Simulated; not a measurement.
# V_F-H in LiF (Fm-3m), charge 0, part 2 of 2

One charge state (0) of a complex in LiF (Fm-3m), run in a cell of 64 host atoms with 1 F taken out and 1 H put in.

Plane-wave PAW DFT, PBEsol; relaxation and single points of a defect supercell.

So far. Step 2 (Relaxation, PBEsol): Neighbours of the added atoms: H64: Li12 2.01, Li19 2.01, Li27 2.01 Å.

### Step 3. Levels and charges at this geometry

Level of this step: plane-wave PAW DFT, PBEsol; single point of a neutral defect supercell on the structure relaxed with PBEsol; PAW set soft_1.

This run also reports how far each state near the gap is spread.

Contents of q0.point/input.yaml:

```yaml
crystal:
  checkpoint: "../q0.relax.run"
  host: checkpoint
basis:
  ecutwfc: 420
  xc_grid: 2
hamiltonian:
  xc: pbesol
  pseudopotentials: { kind: paw, paw: { folder: soft_1 }, xc_functional: pbe }
kpoints:
  mp_grid: { grid: [1, 1, 1], shift: [0.25, 0.25, 0.25] }
scf:
  occupations: { method: fixed }
  max_iter: 60
output:
  forces: true
  eigenvalues: true
  charged_corrections:
    epsilon: 2.09
    static_epsilon: 9.46
    defect_position: [0.25, 0.5, 0.5]
  eigenstates: { localisation: true }
  populations: true
  band_densities: [{ bands: [v1, v1] }, { bands: [c1, c1] }]
  write_density: true
  write_potential: true
  volumetric_format: npy
checkpoint:
  read: "../q0.relax.run"
  write: "../q0.point.run"
  compress: false
  write_wavefunctions: false
  write_every: 100000
```

Started as:

```bash
$ dft run input.yaml --threads 8 --pin off --max-ram 15073MiB --backend cpu --events-out ev --progress --plain --runs-dir out
```

Numbers of over 12 decimals in the logs are rounded to 6 here.

What it wrote:

```text
[...]
crystal.checkpoint: the structure is that of <dir>, a `relax` run, at its step 5: its result, under pbesol at a charge of 0 e; 64 atoms read, 0 with a starting moment; crystal.structure_sha256 for this input is
[...]
Crystal: 64 atoms, lattice volume = 514.534 Å³
Basis set: ecut = 420 eV, 10059 PW (Γ), exchange–correlation on 108×108×108 points (8 copies of the dense FFT grid, shifted against one another)
Bands: 221, of which v1, the nominal top of the filled ones, is band 157 counted from 1 (156 counted from 0)
Symmetry: 1 space group operations
[...]
k-points: 1
[...]
Stability of the state it starts from, as read at its close in the unpolarized treatment: not read negative (Ritz values of 1 − χ₀K, real part plus size of imaginary part, from 1.1 to 1.1, by its mixing steps under no symmetry)
[...]
SCF iter   1: F=—  HF=-31422.773571 eV  |F-HF|=—  |Δ(HF+E_count)|=         —  Δρ=2.79e-6  dr2=3.32e-8  ethr=3.34e-11  ⟨swp⟩=3.0  Hψ=527  notcnv=0
[...]
SCF iter   2: F=-31422.773571 eV  HF=-31422.773571 eV  |F-HF|=4.87e-9  |Δ(HF+E_count)|=   1.12e-8  Δρ=1.68e-6  dr2=1.41e-8  ethr=1.06e-11  ⟨swp⟩=6.0  Hψ=854  notcnv=0
SCF 1 converged in 2 iterations: F = -31422.773571 eV  dr2 = 1.41e-8
[...]
SCF converged after 2 iterations
Free energy (F): -31422.773571 eV
[...]
Internal energy: -31422.773571 eV  (E = F + TS)
E sigma→0 (E₀):  -31422.773571 eV
Fermi energy:    3.073375 eV
[...]
--- Forces (eV/Å), atoms counted from 1 ---
  atom   1  Li     0.00002451    -0.00074218     0.00018624
  atom   2  Li    -0.00018214     0.00001752    -0.00017083
  [... 9 atoms left out ...]
  atom  12  Li    -0.00009176     0.00054153    -0.00041106
  [... 6 atoms left out ...]
  atom  19  Li    -0.00056366    -0.00012477    -0.00001178
  [... 5 atoms left out ...]
  atom  25  Li     0.00033641    -0.00009267    -0.00012448
  [... 1 atom left out ...]
  atom  27  Li    -0.00013457     0.00021237    -0.00018002
  atom  28  Li    -0.00006422    -0.00004770     0.00001776
  [... 1 atom left out ...]
  atom  30  F      0.00125652    -0.00151127    -0.00036924
  atom  31  F     -0.00014572    -0.00179408    -0.00128164
  [... 24 atoms left out ...]
  atom  56  Li    -0.00074423     0.00026018    -0.00014655
  [... 4 atoms left out ...]
  atom  61  F     -0.00185519    -0.00135607    -0.00005570
  [... 2 atoms left out ...]
  atom  64  H     -0.00001503     0.00090733    -0.00004322
  max |Σ_I F_I| component: 3.36e-4 eV/Å
--- Band table (eV) ---
[...]
--- Löwdin populations: 64 sites ---
  site symbol       q [e]
     0     Li      2.2208
     1     Li      2.2208
  [... 9 atoms left out ...]
    11     Li      2.2446
  [... 6 atoms left out ...]
    18     Li      2.2446
  [... 5 atoms left out ...]
    24     Li      2.2445
  [... 1 atom left out ...]
    26     Li      2.2445
    27     Li      2.2445
  [... 1 atom left out ...]
    29      F      7.7213
    30      F      7.7215
  [... 24 atoms left out ...]
    55     Li      2.2445
  [... 4 atoms left out ...]
    60      F      7.7215
  [... 2 atoms left out ...]
    63      H      1.5675
  spilling = 0.006025 (of n_electrons = 314.000000)
--- Band densities, each state counted as filled ---
  window                                       electrons  max residual (eV)  cut levels
  bands: [v1, v1]                               2.000000            5.9e-10           0
  bands: [c1, c1]                               2.000000             2.5e-5           0
```

Elapsed: 1.4 s, on 8 threads of Intel Xeon 6975P-C (Granite Rapids), shared host; peak memory 0.98 GiB; 8.1 s of CPU time.

States next to the filling edge at the first k-point, on the run's own zero (eigenstates.tsv). The participation number counts the atoms that a state is spread over, of 64; bands count from 0.

```tsv
spin	band	energy (eV)	occupation	participation	largest share on	share
both	151	0.734	2.00	23.8	F38	0.11
both	152	0.734	2.00	23.8	F38	0.11
both	153	0.765	2.00	29.8	F22	0.04
both	154	0.814	2.00	31.2	F62	0.04
both	155	0.814	2.00	31.2	F15	0.04
both	156	3.073	2.00	2.4	H64	0.64
both	157	10.390	0.00	62.2	H64	0.02
both	158	11.028	0.00	31.9	H64	0.09
both	159	11.028	0.00	31.9	H64	0.09
both	160	11.311	0.00	28.3	H64	0.12
both	161	11.501	0.00	53.2	Li2	0.03
```

Under PBEsol at one point at (¼, ¼, ¼), the highest filled state is spread over 2 of 64 atoms, and the lowest empty one, 7.32 eV above it, is spread over 62 of 64 atoms.

Valence electrons by atom (Löwdin), nearest atoms first, with the excess over far atoms of the same element, which can also hold differences between inequivalent host sites (the log counts sites from 0):

```tsv
atom	distance from the centre (Å)	electrons	excess
H64	0.01	1.567	-
Li28	2.00	2.245	0.024
Li27	2.01	2.245	0.024
Li25	2.01	2.245	0.024
Li56	2.01	2.245	0.024
Li19	2.01	2.245	0.024
Li12	2.02	2.245	0.024
F31	2.83	7.721	0.002
```

Smooth density of the highest filled band in the ac plane at fractional y = 0.500, through the centre, with atoms of Li and F and H within 0.45 Å of it.

Values in units of 1e-1 Å⁻³, 12 rows by 16 columns, each cell a mean:
```
0.0 0.0 0.0 0.0 0.0 0.0 0.0 0.0 0.0 0.0 0.0 0.0 0.0 0.0 0.0 0.0
0.0 0.0 0.0 0.0 0.0 0.0 0.0 0.0 0.0 0.0 0.0 0.0 0.0 0.0 0.0 0.0
0.2 0.1 0.0 0.0 0.1 0.0 0.0 0.2 0.4 0.1 0.0 0.0 0.0 0.0 0.0 0.3
0.4 0.1 0.1 0.2 0.2 0.1 0.0 0.3 0.2 0.0 0.0 0.0 0.0 0.0 0.0 0.0
0.0 0.1 0.5 1.2 1.4 0.7 0.2 0.0 0.0 0.0 0.0 0.0 0.0 0.0 0.0 0.0
0.1 0.3 1.5 5.6 8.1 2.5 0.6 0.1 0.1 0.0 0.0 0.0 0.0 0.0 0.0 0.0
0.0 0.3 1.2 4.0 5.5 2.0 0.5 0.1 0.0 0.0 0.0 0.0 0.0 0.0 0.0 0.0
0.0 0.1 0.3 0.7 0.8 0.4 0.1 0.0 0.0 0.0 0.0 0.0 0.0 0.0 0.0 0.0
0.6 0.1 0.0 0.1 0.1 0.0 0.0 0.4 0.3 0.0 0.0 0.0 0.0 0.0 0.0 0.1
0.1 0.0 0.0 0.0 0.0 0.0 0.0 0.0 0.3 0.1 0.0 0.0 0.0 0.0 0.0 0.3
0.0 0.0 0.0 0.0 0.0 0.0 0.0 0.0 0.0 0.0 0.0 0.0 0.0 0.0 0.0 0.0
0.0 0.0 0.0 0.0 0.0 0.0 0.0 0.0 0.0 0.0 0.0 0.0 0.1 0.0 0.0 0.0
```
Columns run along a (8.0 Å), rows up along c (8.0 Å). Atoms in or near the plane, at fractional coordinates: Li at (0.00, 0.00), Li at (0.25, 0.25), F at (0.00, 0.25), F at (0.25, 0.00), Li at (0.00, 0.50), Li at (0.25, 0.75), F at (0.00, 0.75), Li at (0.50, 0.00), Li at (0.75, 0.25), F at (0.50, 0.25), F at (0.75, 0.00), Li at (0.50, 0.50), Li at (0.75, 0.75), F at (0.50, 0.75) and more.

Smooth density of the lowest empty band in the ac plane at fractional y = 0.500, through the centre, with atoms of Li and F and H within 0.45 Å of it.

Ten steps, logarithmic in the rise over the least value, from '0' (0.02 × 1e-2 Å⁻³) to '9' (4.22 × 1e-2 Å⁻³), each cell a mean:
```
5332587244444435872334
2343132355445552322443
1344334555445555334432
4234334553343555434313
8423354443885354543237
7312465543997243652238
3001135653563354333314
1000246765323555434432
2100246776555553213443
4122356666544533662333
6344566554563426983335
5566665332453315872443
4667653111123431323554
4567653001123443345554
3256642010021343345532
9635554110375122544427
9624456222797123654438
6335433332564133445535
2355543443112344445553
4555322343223442234555
4453365133233423652454
6442698333564416984345
```
Columns run along a (8.0 Å), rows up along c (8.0 Å). Atoms in or near the plane, at fractional coordinates: Li at (0.00, 0.00), Li at (0.25, 0.25), F at (0.00, 0.25), F at (0.25, 0.00), Li at (0.00, 0.50), Li at (0.25, 0.75), F at (0.00, 0.75), Li at (0.50, 0.00), Li at (0.75, 0.25), F at (0.50, 0.25), F at (0.75, 0.00), Li at (0.50, 0.50), Li at (0.75, 0.75), F at (0.50, 0.75) and more.

Valence density in the ac plane at fractional y = 0.500, through the centre, with atoms of Li and F and H within 0.45 Å of it. It is the smooth field of the valence electrons, not physical close to the nuclei.

Ten even steps from '_' (0 e/Å³) to '@' (11 e/Å³), each cell a mean:
```
--______::**++..____::--______::**++..____::
__________....__________________....________
____________________________________________
..__________________....__________________..
##::______--::____..++##::______--::____..++
@@--____..++--____..**@@--____..++--____..**
--..______..________::--..______..________::
____________________________________________
____________________________________________
..____________________..______..--::________
++..______..________--++..____--@@##..____--
--__________________::--______::**++..____::
________________________________....________
____________________________________________
..__________________....__________________..
##::______--::____..++##::______--::____..++
@@--____..++--____..**@@--____..++--____..**
--..______..________::--..______..________::
____________________________________________
____________________________________________
..______..--::________..______..--::________
**..____--@@##..____--++..____--@@##..____--
```
Columns run along a (8.0 Å), rows up along c (8.0 Å). Atoms in or near the plane, at fractional coordinates: Li at (0.00, 0.00), Li at (0.25, 0.25), F at (0.00, 0.25), F at (0.25, 0.00), Li at (0.00, 0.50), Li at (0.25, 0.75), F at (0.00, 0.75), Li at (0.50, 0.00), Li at (0.75, 0.25), F at (0.50, 0.25), F at (0.75, 0.00), Li at (0.50, 0.50), Li at (0.75, 0.75), F at (0.50, 0.75) and more.

### Step 4. Single point on the relaxed structure

Contents of q0.s4/input.yaml:

```yaml
crystal:
  checkpoint: "../q0.relax.run"
  host: checkpoint
basis:
  ecutwfc: 420
  xc_grid: 2
hamiltonian:
  xc: pbesol
  pseudopotentials: { kind: paw, paw: { folder: soft_1 }, xc_functional: pbe }
kpoints:
  mp_grid: { grid: [1, 1, 1], shift: [0.25, 0.25, 0.25] }
scf:
  occupations: { method: fixed }
  max_iter: 60
  eigensolver: { kind: davidson }
output:
  forces: true
  eigenvalues: true
  charged_corrections:
    epsilon: 2.09
    static_epsilon: 9.46
    defect_position: [0.25, 0.5, 0.5]
checkpoint:
  write: "../q0.s4.run"
  compress: false
  write_wavefunctions: false
  write_every: 100000
```

What it wrote:

```text
[...]
davidson cushion auto → on  (no smearing: the cushion is to keep the highest requested band from converging to the state above it; pin scf.eigensolver.cushion to override)
Crystal: 64 atoms, lattice volume = 514.534 Å³
Basis set: ecut = 420 eV, 10059 PW (Γ), exchange–correlation on 108×108×108 points (8 copies of the dense FFT grid, shifted against one another)
Bands: 221, of which v1, the nominal top of the filled ones, is band 157 counted from 1 (156 counted from 0)
Symmetry: 1 space group operations
[...]
k-points: 1
[...]
SCF iter   1: F=—  HF=-31422.095612 eV  |F-HF|=—  |Δ(HF+E_count)|=         —  Δρ=6.82e-2  dr2=1.64e1  ethr=1.00e-1  ⟨swp⟩=7.0  Hψ=764  notcnv=0
[...]
SCF iter   3: F=—  HF=-31422.753535 eV  |F-HF|=—  |Δ(HF+E_count)|=   5.40e-1  Δρ=1.40e-2  dr2=7.70e-1  ethr=1.34e-3  ⟨swp⟩=7.0  Hψ=426  notcnv=0
[...]
Internal energy: -31422.773571 eV  (E = F + TS)
E sigma→0 (E₀):  -31422.773571 eV
Fermi energy:    3.073320 eV
[...]
--- Forces (eV/Å), atoms counted from 1 ---
  atom   1  Li     0.00002013    -0.00072706     0.00017844
  atom   2  Li    -0.00017559     0.00001658    -0.00017384
  [... 9 atoms left out ...]
  atom  12  Li    -0.00009275     0.00055320    -0.00041203
  [... 6 atoms left out ...]
  atom  19  Li    -0.00055459    -0.00012429     0.00001562
  [... 5 atoms left out ...]
  atom  25  Li     0.00034477    -0.00009163    -0.00011963
  [... 1 atom left out ...]
  atom  27  Li    -0.00012962     0.00021704    -0.00019846
  atom  28  Li    -0.00006233    -0.00006087     0.00001823
  [... 1 atom left out ...]
  atom  30  F      0.00125260    -0.00150111    -0.00037428
  atom  31  F     -0.00015121    -0.00178200    -0.00126911
  [... 24 atoms left out ...]
  atom  56  Li    -0.00075452     0.00025517    -0.00014029
  [... 4 atoms left out ...]
  atom  61  F     -0.00184462    -0.00134382    -0.00006257
  [... 2 atoms left out ...]
  atom  64  H     -0.00001484     0.00090784    -0.00004660
  max |Σ_I F_I| component: 3.17e-4 eV/Å
--- Band table (eV) ---
[...]
[key lines of the parts left out:]
SCF converged after 11 iterations
Free energy (F): -31422.773571 eV
```

Run time: 3.5 s. Hardware: 8 threads; peak memory 1 GiB; 23 s of CPU time.

The column dr2 measures how far the density is from self-consistency, as an energy; F and HF (Harris–Foulkes) agree once it is small.

### Step 5. Single point on the relaxed structure

q0.s5/input.yaml, as its differences from q0.s4/input.yaml of step 4:

```diff
@@ -14,3 +14,3 @@
   max_iter: 60
-  eigensolver: { kind: davidson }
+  mixing: { algorithm: broyden }
 output:
@@ -23,3 +23,3 @@
 checkpoint:
-  write: "../q0.s4.run"
+  write: "../q0.s5.run"
   compress: false
```

What it wrote:

```text
[...]
Crystal: 64 atoms, lattice volume = 514.534 Å³
Basis set: ecut = 420 eV, 10059 PW (Γ), exchange–correlation on 108×108×108 points (8 copies of the dense FFT grid, shifted against one another)
Bands: 221, of which v1, the nominal top of the filled ones, is band 157 counted from 1 (156 counted from 0)
Symmetry: 1 space group operations
[...]
k-points: 1
[...]
SCF iter   1: F=—  HF=-31422.270760 eV  |F-HF|=—  |Δ(HF+E_count)|=         —  Δρ=6.84e-2  dr2=1.65e1  ethr=3.10e-3  ⟨swp⟩=4.0  Hψ=804  notcnv=0  defer=61
[...]
SCF iter   9: F=-31422.773571 eV  HF=-31422.773571 eV  |F-HF|=5.99e-8  |Δ(HF+E_count)|=   1.44e-6  Δρ=4.76e-6  dr2=4.31e-8  ethr=3.18e-11  ⟨swp⟩=10.0  Hψ=879  notcnv=0
SCF 1 converged in 9 iterations: F = -31422.773571 eV  dr2 = 4.31e-8
[...]
SCF converged after 9 iterations
Stability not checked: this state was not tested for a lower state beside it, because the mixer in use, unlike msr1, does not test its closes by its own steps (another_mixer; see scf.mixing.algorithm and scf.lower_state_search)
Free energy (F): -31422.773571 eV
[...]
Internal energy: -31422.773571 eV  (E = F + TS)
E sigma→0 (E₀):  -31422.773571 eV
Fermi energy:    3.073383 eV
[...]
--- Forces (eV/Å), atoms counted from 1 ---
  atom   1  Li     0.00002693    -0.00072543     0.00017867
  atom   2  Li    -0.00017689     0.00001302    -0.00017594
  [... 9 atoms left out ...]
  atom  12  Li    -0.00009280     0.00054712    -0.00041197
  [... 6 atoms left out ...]
  atom  19  Li    -0.00055453    -0.00012279     0.00000987
  [... 5 atoms left out ...]
  atom  25  Li     0.00034363    -0.00009017    -0.00011944
  [... 1 atom left out ...]
  atom  27  Li    -0.00012964     0.00021864    -0.00019283
  atom  28  Li    -0.00006228    -0.00005582     0.00001838
  [... 1 atom left out ...]
  atom  30  F      0.00127059    -0.00151764    -0.00037455
  atom  31  F     -0.00015251    -0.00179915    -0.00128832
  [... 24 atoms left out ...]
  atom  56  Li    -0.00075339     0.00025657    -0.00014022
  [... 4 atoms left out ...]
  atom  61  F     -0.00186223    -0.00136052    -0.00006402
  [... 2 atoms left out ...]
  atom  64  H     -0.00001488     0.00090732    -0.00004682
  max |Σ_I F_I| component: 3.14e-4 eV/Å
--- Band table (eV) ---
[...]
```

Elapsed: 2.1 s, on 8 threads; peak memory 1 GiB.

### Step 6. A series in threads

q0.s0/input.yaml, as its differences from q0.s5/input.yaml of step 5:

```diff
@@ -14,3 +14,2 @@
   max_iter: 60
-  mixing: { algorithm: broyden }
 output:
@@ -23,3 +22,3 @@
 checkpoint:
-  write: "../q0.s5.run"
+  write: "../q0.s0.run"
   compress: false
```

Single points on the same structure, on Intel Xeon 6975P-C (Granite Rapids), shared host:

```tsv
setting	threads	energy less the last (eV)	largest force (eV/Å)	SCF cycles	time	peak memory (GiB)
1	1	0.0000	0.002	10	11 s	0.92
2	2	0.0000	0.002	10	5.8 s	0.95
4	4	0.0000	0.002	10	3.3 s	0.97
8	8	0.0000	0.002	10	2 s	1.0
```

### Step 7. Results

```yaml
charge: 0
total_moment: none, the run has no spin polarisation
energy_gained_in_the_first_finished_relaxation_of_this_state_as_set_up: 0.60 eV, from the start as set up
largest_displacement_from_the_places_given_at_the_start: 0.33 Å
atoms_nearest_to_the_centre: H 0.01, Li 2.00, Li 2.01, Li 2.01, Li 2.01, Li 2.01, Li 2.02 Å
highest_filled_state_at_the_first_k_point: spread over 2 of 64 atoms
lowest_empty_state_at_the_first_k_point: 7.32 eV above it, spread over 62 of 64 atoms
```

What this shows: At charge 0 the cell relaxes by 0.60 eV from its start (a figure that depends in part on that start) in its first finished relaxation; after the last one (PBEsol) atoms stand up to 0.33 Å from the places given at the start; at the first k-point the highest filled state is spread over 2 of 64 atoms and the lowest empty one lies 7.32 eV above it. place-levels (PBEsol) holds charge 0 at 0 μB, and puts (+1/0) at 1.93 eV above the valence top, with a gap of 9.06 eV. The energy fell by 0.598 eV from the randomly displaced start; against the sites as typed, H64 ends farthest off, by 0.33 Å, once the mean shift is taken out. Limits: one k-point off the zone centre stands for the whole zone; the images are only 8.0 Å apart; PBEsol makes the gap too small and tends to spread out bound carriers.

[Logs are printed without paths, hosts, clocks, repeated set-up lines and the standing remarks that a program may print on its own settings, such as how far it seeks lower states.]

[Hosts, paths, dates, database ids (printed as entryN), source tags and the programs' standing remarks are cut or masked in the printed files.]

[A defect's name tells the site on which it was built; relaxed atoms can leave that site.]

[For some hosts the program warned that the k-mesh of the response run may be too coarse for force constants and the static dielectric constant; such warnings are not shown here.]
